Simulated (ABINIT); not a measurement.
**BeTe (F-43m): least direct gap against volume**

The cell of BeTe (F-43m) is scaled evenly and the response computed anew at each volume, on one mesh.

Symmetry: F-43m, No. 216, cubic system. Conventional cell: a = 5.540 Å, b = 5.540 Å, c = 5.540 Å, α = 90.00°, β = 90.00°, γ = 90.00°. Te on site c has 4 Be at 2.40 Å as nearest neighbours. Around Be on site a lie 4 Te at 2.40 Å.

Method: ABINIT 10.8.3, PBE, independent particles, k-mesh 10×10×10, Lorentzian half width 0.04 eV.

Launch of the response step: `optic optic.abi`. The series took 4.3 min in all, its band step included, on 4 threads of Intel(R) Xeon(R) Processor @ 2.70GHz, on a shared host.

| V/V₀ | V (Å³, primitive cell) | least direct gap (eV) |
| --- | --- | --- |
| 0.94 | 39.96 | 3.5458 |
| 0.97 | 41.23 | 3.5785 |
| 1.00 | 42.51 | 3.6072 |
| 1.03 | 43.78 | 3.6322 |
| 1.06 | 45.06 | ? |

For small changes the quantity should be close to linear in ln V.

Working, on the rows shown:

| x = ln(V/V₀) | y = least direct gap |
| --- | --- |
| -0.0618754 | 3.5458 |
| -0.0304592 | 3.5785 |
| 0 | 3.6072 |
| 0.0295588 | 3.6322 |

Means: x̄ = -0.015694, ȳ = 3.5909. Σ(x − x̄)(y − ȳ) = 0.004391, Σ(x − x̄)² = 0.004645. Slope = 0.004391 / 0.004645 = 0.9453; intercept = ȳ − slope · x̄ = 3.6058. The line misses the rows shown by at most 0.0015 eV.

Q: What does the fit predict for the withheld row, and how well does it do?

A: At x = 0.058269 the line gives y = 3.6608 eV. The run gave 3.6538 eV, so the extrapolation is off by 0.007 eV, 7 % of the range in the table. Beyond its data the fit drifts from the curve.

Between the rows on either side of x = 0 the slope is (3.6322 − 3.5785) / (0.029559 − (-0.030459)) = 0.8947. That is a volume deformation potential of 0.9 eV: the least direct gap on this mesh narrows by 9 meV for each per cent of compression. The cell comes from an older database entry, whose edges can be off by a per cent or so. PBE gaps are as a rule too small. Spin-orbit coupling is left out.
